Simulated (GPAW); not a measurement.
# BaS: convergence and level of theory in optics, part 2 of 2

How far do the settings move the optical read-outs of BaS?

GPAW 26.7.0; DFT, LDA, plane-wave PAW (GPAW data sets), scalar-relativistic, RPA, optical limit.

So far, electronic dielectric constant ε∞, mean over x, y and z (by symmetry where fewer were run): step 4 (dielectric function, RPA) 4.78.

## Step 8: Bootstrap kernel with scissors of 2 eV

The bootstrap kernel takes its long-range strength from the dielectric function itself, with no typed parameter.

This step: DFT, LDA, plane-wave PAW (GPAW data sets), scalar-relativistic, linear-response TDDFT with the bootstrap kernel, optical limit (GPAW 26.7.0).

df.py

```python
from gpaw.response.df import DielectricFunction

df = DielectricFunction('full.gpw', frequencies={'type': 'nonlinear', 'domega0': 0.03, 'omega2': 8},
                        ecut=50,
                        eta=0.1,
                        nbands=40,
                        eshift=2,
                        txt='df.txt')
for direction in ['x']:
    df.get_dielectric_function(xc='Bootstrap', direction=direction, filename=f'df_{direction}.csv')
```

Launch:

```
> OMP_NUM_THREADS=1 python df.py
```

Numbers of over 12 decimals in the logs are rounded to 6 here.

The log of the run:

```text
Using integrator: PointIntegrator
NonLinearFrequencyDescriptor(from 0.000 to 58.501 eV, 485 points)
Nonperiodic BCs:  [False False False]
Using integrator: PointIntegrator
NonLinearFrequencyDescriptor(from 0.000 to 58.501 eV, 485 points)
Nonperiodic BCs:  [False False False]

Calculating chi0 body with:
    Ground state adapter containing:
    Number of spins: 1
    Number of kpoints: 4096
    Number of irreducible kpoints: 145
    Number of completely occupied states: 8
    Number of partially occupied states: 8

    Linear response parametrization:
    q_c: [0.0, 0.0, 0.0]
[...]
Calculating chi0 optical extensions with:
    Ground state adapter containing:
    Number of spins: 1
    Number of kpoints: 4096
    Number of irreducible kpoints: 145
    Number of completely occupied states: 8
    Number of partially occupied states: 8

    Linear response parametrization:
    Number of frequency points: 485
    Planewave cutoff: 50.0
    Number of bands: 40
    Number of planewaves: 59
    Broadening (eta): 0.1
Integrating chi0 head and wings.

Symmetries of q_c:
    Direct symmetries (Uq -> q): 48
    Indirect symmetries (TUq -> q): 0
In total 48 allowed symmetries.

145 groups of equivalent kpoints. 96.4599609375% reduction.

Integral kind: spectral function wings
```

Wall time 22 s (1 thread of Arm Neoverse V2, shared host); peak memory 0.31 GiB.

Read-outs, printed or worked out from the files:

* electronic dielectric constant ε∞, mean over x, y and z (by symmetry where fewer were run): 4.536
* main peak of Im epsilon, first axis: 7.558 eV

The runs together. The Im ε by photon energy; read off at these points:

| photon energy (eV) | base run | bootstrap kernel with scissors of 2 eV |
| --- | --- | --- |
| 0.00 | 0 | 0 |
| 0.50 | 0.0166 | 0.00748 |
| 1.00 | 0.0386 | 0.0157 |
| 1.50 | 0.0812 | 0.0254 |
| 2.00 | 0.341 | 0.0383 |
| 2.50 | 1.42 | 0.0573 |
| 3.00 | 1.63 | 0.0903 |
| 3.50 | 2.25 | 0.168 |
| 4.00 | 2.95 | 0.729 |
| 4.50 | 3.69 | 2.91 |
| 5.00 | 4.55 | 3.25 |
| 5.50 | 5.38 | 4.46 |
| 6.00 | 6.18 | 5.23 |
| 6.50 | 6.39 | 6.53 |
| 7.00 | 5.47 | 7.03 |
| 7.50 | 4.97 | 7.47 |
| 8.00 | 3.59 | 6.70 |
| 8.50 | 2.49 | 6.45 |
| 9.00 | 1.98 | 4.29 |
| 9.50 | 1.46 | 3.82 |
| 10.00 | 1.15 | 2.62 |
| 10.50 | 1.00 | 1.86 |
| 11.00 | 1.000 | 1.57 |
| 11.50 | 0.762 | 1.22 |
| 12.00 | 0.644 | 1.01 |
| 12.50 | 0.536 | 0.905 |
| 13.00 | 0.544 | 0.919 |
| 13.50 | 0.691 | 0.716 |
| 14.00 | 0.839 | 0.622 |
| 14.50 | 1.20 | 0.533 |
| 15.00 | 1.27 | 0.562 |
| 15.50 | 1.34 | 0.737 |
| 16.00 | 1.20 | 0.926 |
| 16.50 | 1.15 | 1.30 |
| 17.00 | 1.11 | 1.33 |
| 17.50 | 1.12 | 1.36 |
| 18.00 | 1.18 | 1.21 |
| 18.50 | 1.09 | 1.14 |
| 19.00 | 1.45 | 1.11 |
| 19.09 | 1.60 | 1.09 |
| 19.50 | 1.21 | 1.11 |
| 20.00 | 0.891 | 1.18 |
| 20.50 | 0.840 | 1.10 |
| 21.00 | 0.825 | 1.45 |
| 21.50 | 0.808 | 1.09 |
| 22.00 | 0.660 | 0.830 |
| 22.50 | 0.636 | 0.789 |
| 23.00 | 0.769 | 0.802 |
| 23.50 | 0.589 | 0.756 |
| 24.00 | 0.495 | 0.629 |
| 24.50 | 0.499 | 0.601 |

ε∞ goes from 4.78 to 4.54 and the main peak, at 6.57 eV before, now lies at 7.56 eV (another peak of like height takes the lead), at about the same cost with the bands' step included (this step alone took 22 s, against 20 s). Kernel and scissors change together here, so their effects are mixed.

## Step 9: Coarser mesh, 8×8×8

The spectrum is a sum over the zone, so the mesh is the first thing to converge.

This step: DFT, LDA, plane-wave PAW (GPAW data sets), scalar-relativistic, bands at fixed density (GPAW 26.7.0).

nscf.py

```python
from ase.dft.bandgap import bandgap
from gpaw import GPAW, FermiDirac

calc = GPAW('gs.gpw').fixed_density(kpts={'size': (8, 8, 8), 'gamma': True}, nbands=46, convergence={'bands': 40},
                                    occupations=FermiDirac(0.001), txt='nscf.txt')
print('gap (eV)', bandgap(calc, output=None)[0])
print('direct gap (eV)', bandgap(calc, direct=True, output=None)[0])
print('top band over the Fermi level (eV)', min(calc.get_eigenvalues(kpt=k)[39] for k in range(len(calc.get_ibz_k_points()))) - calc.get_fermi_level())
calc.write('full.gpw', mode='all')
```

Launch:

```
> OMP_NUM_THREADS=1 python nscf.py
```

The log of the run:

```text
Diagonalizing LCAO Hamiltonian
Converting LCAO to pw mode
convergence criteria:
- Maximum integral of absolute [eigenst]ate change: 4e-08 eV^2 / valence electron
maximum number of iterations: 150

SCF iterations
|iter     |      energy | eigst |  dens |
|iter:   1||             | +3.62 |       |
|iter:   2||             | +2.36 |       |
|iter:   3||             | +1.35 |       |
[...]
|iter:  11||             | -6.35 |       |
|iter:  12||             | -7.03 |       |
|iter:  13||             | -7.57c|       |
SCF steps: 13
  __  _  _
 | _ |_)|_||  |
 |__||  | ||/\| - 26.7.0

Versions:
  Python: 3.12.14
  ASE:    3.29.0
  Numpy:  2.5.5
  Scipy:  1.18.1
  Libxc:  7.0.0

Input parameters:
  mode=PW(ecut=400.0),
  convergence={'bands': 40},
  gpts=array([21, 21, 21]),
  kpts=MonkhorstPack(size=(8, 8, 8), gamma=True),
  maxiter=150,
  nbands=46,
  occupations=Occupations(name='fermi-dirac', width=0.001, fixmagmom=False),
  parallel={},
  xc=XC(name='LDA')

--- standard output ---
gap (eV) 1.933210
direct gap (eV) 2.068061
top band over the Fermi level (eV) 28.220798
```

The job ended after 37 s (1 thread; peak memory 0.17 GiB).

Against step 3 (now k-mesh 8×8×8), the gap on the k-mesh stays at 1.93 eV.

## Step 10: Dielectric function on the coarser mesh, 8×8×8

A change of the response mesh tests the sum over the zone.

This step: DFT, LDA, plane-wave PAW (GPAW data sets), scalar-relativistic, RPA, optical limit (GPAW 26.7.0).

df.py

```python
from gpaw.response.df import DielectricFunction

df = DielectricFunction('full.gpw', frequencies={'type': 'nonlinear', 'domega0': 0.03, 'omega2': 8},
                        ecut=50,
                        eta=0.1,
                        nbands=40,
                        txt='df.txt')
for direction in ['x']:
    df.get_dielectric_function(xc='RPA', direction=direction, filename=f'df_{direction}.csv')
```

Launch:

```
> OMP_NUM_THREADS=1 python df.py
```

The log of the run:

```text
Using integrator: PointIntegrator
NonLinearFrequencyDescriptor(from 0.000 to 57.539 eV, 483 points)
Nonperiodic BCs:  [False False False]
Using integrator: PointIntegrator
NonLinearFrequencyDescriptor(from 0.000 to 57.539 eV, 483 points)
Nonperiodic BCs:  [False False False]

Calculating chi0 body with:
    Ground state adapter containing:
    Number of spins: 1
    Number of kpoints: 512
    Number of irreducible kpoints: 29
    Number of completely occupied states: 8
    Number of partially occupied states: 8

    Linear response parametrization:
    q_c: [0.0, 0.0, 0.0]
[...]
Calculating chi0 optical extensions with:
    Ground state adapter containing:
    Number of spins: 1
    Number of kpoints: 512
    Number of irreducible kpoints: 29
    Number of completely occupied states: 8
    Number of partially occupied states: 8

    Linear response parametrization:
    Number of frequency points: 483
    Planewave cutoff: 50.0
    Number of bands: 40
    Number of planewaves: 59
    Broadening (eta): 0.1
Integrating chi0 head and wings.

Symmetries of q_c:
    Direct symmetries (Uq -> q): 48
    Indirect symmetries (TUq -> q): 0
In total 48 allowed symmetries.

29 groups of equivalent kpoints. 94.3359375% reduction.

Integral kind: spectral function wings
```

Elapsed: 6.3 s, on 1 thread; peak memory 0.29 GiB.

Read-outs, printed or worked out from the files:

| Item | Value |
| --- | --- |
| electronic dielectric constant ε∞, mean over x, y and z (by symmetry where fewer were run) | 4.791 |
| main peak of Im epsilon, first axis | 6.642 eV |

The Im ε has structure finer than the step of the table below, so its rows give means over 1 eV, whole bins alone (the curve runs from 0 to 25.0 eV). Peaks (eV: height): base run 6.0: 6.19, 6.5: 6.66, 19.1: 1.60; dielectric function on the coarser mesh, 8×8×8 3.9: 4.16, 4.5: 4.17, 5.6: 7.04, 6.7: 7.09, 7.7: 5.55, 19.2: 1.66.

The runs together. Im ε against photon energy; means over each step:

```csv
photon energy (eV),base run,"dielectric function on the coarser mesh, 8×8×8"
1,0.0418,0.0434
2,0.560,0.537
3,1.77,1.80
4,2.93,2.98
5,4.35,4.21
6,5.76,5.83
7,5.61,5.54
8,3.56,3.73
9,1.82,1.75
10,1.21,1.20
11,0.954,0.989
12,0.655,0.628
13,0.563,0.601
14,0.891,0.873
15,1.29,1.28
16,1.22,1.23
17,1.13,1.12
18,1.13,1.14
19,1.33,1.34
20,0.937,0.920
21,0.809,0.801
22,0.695,0.719
23,0.690,0.666
24,0.515,0.537
```

ε∞ hardly moves (4.783 to 4.791) and the main peak goes from 6.57 to 6.64 eV, in 23 % of the base run's time with the bands' step included (this step alone took 6.3 s, against 20 s).

## Step 11: Cost and result

Times include the step that made the bands; memory is that of the last step alone.

Times are for 1 thread of Arm Neoverse V2, shared host. Results by setting:

```csv
no.,run,"electronic dielectric constant ε∞, mean over x, y and z (by symmetry where fewer were run)","main peak of Im epsilon, first axis (eV)",time,memory (GiB)
1,"dielectric function, RPA",4.783,6.565,3.1 min,0.31
2,"local-field cutoff, 15 eV",4.862,6.558,3.1 min,0.24
3,ALDA kernel,5.051,6.547,3.2 min,0.73
4,scissors of 2 eV,3.856,8.576,3.1 min,0.31
5,bootstrap kernel with scissors of 2 eV,4.536,7.558,3.1 min,0.31
6,"dielectric function on the coarser mesh, 8×8×8",4.791,6.642,43 s,0.29
```

## Step 12: Summary of results

- electronic dielectric constant ε∞, mean over x, y and z (by symmetry where fewer were run) (RPA): 4.78
- main peak of Im epsilon, first axis: 6.57 eV

ε∞ moves most in “scissors of 2 eV” (-19 %), “ALDA kernel” (+6 %) and “bootstrap kernel with scissors of 2 eV” (-5 %). It changes by under 1 % in “dielectric function on the coarser mesh, 8×8×8”. On the mesh the gap is 1.93 eV and the least direct gap 2.07 eV, so on this mesh the band edges lie at different points. Across the runs of step 11 the electronic dielectric constant ε∞, mean over x, y and z (by symmetry where fewer were run) runs from 3.86 (scissors of 2 eV) to 5.05 (ALDA kernel), while the wall time spans a factor of 4.4. In the base spectrum excitons and phonon-assisted transitions are missing; LDA gaps are as a rule too small, which pulls the onset down and ε∞ up. Long-range and bootstrap kernels model the attraction of electron and hole only roughly. Spin-orbit coupling is left out although heavy atoms are present. The sum runs over mesh points, so small or evenly spaced maxima can still be ripples of the mesh.

[Machine, clock and banner lines and Python warnings are left out of the logs.]

[Logs are printed without paths, hosts, clocks, repeated set-up lines and the standing remarks that a program may print on its own settings, such as how far it seeks lower states.]

[Hosts, paths, dates, database ids (printed as entryN), source tags and the programs' standing remarks are cut or masked in the printed files.]
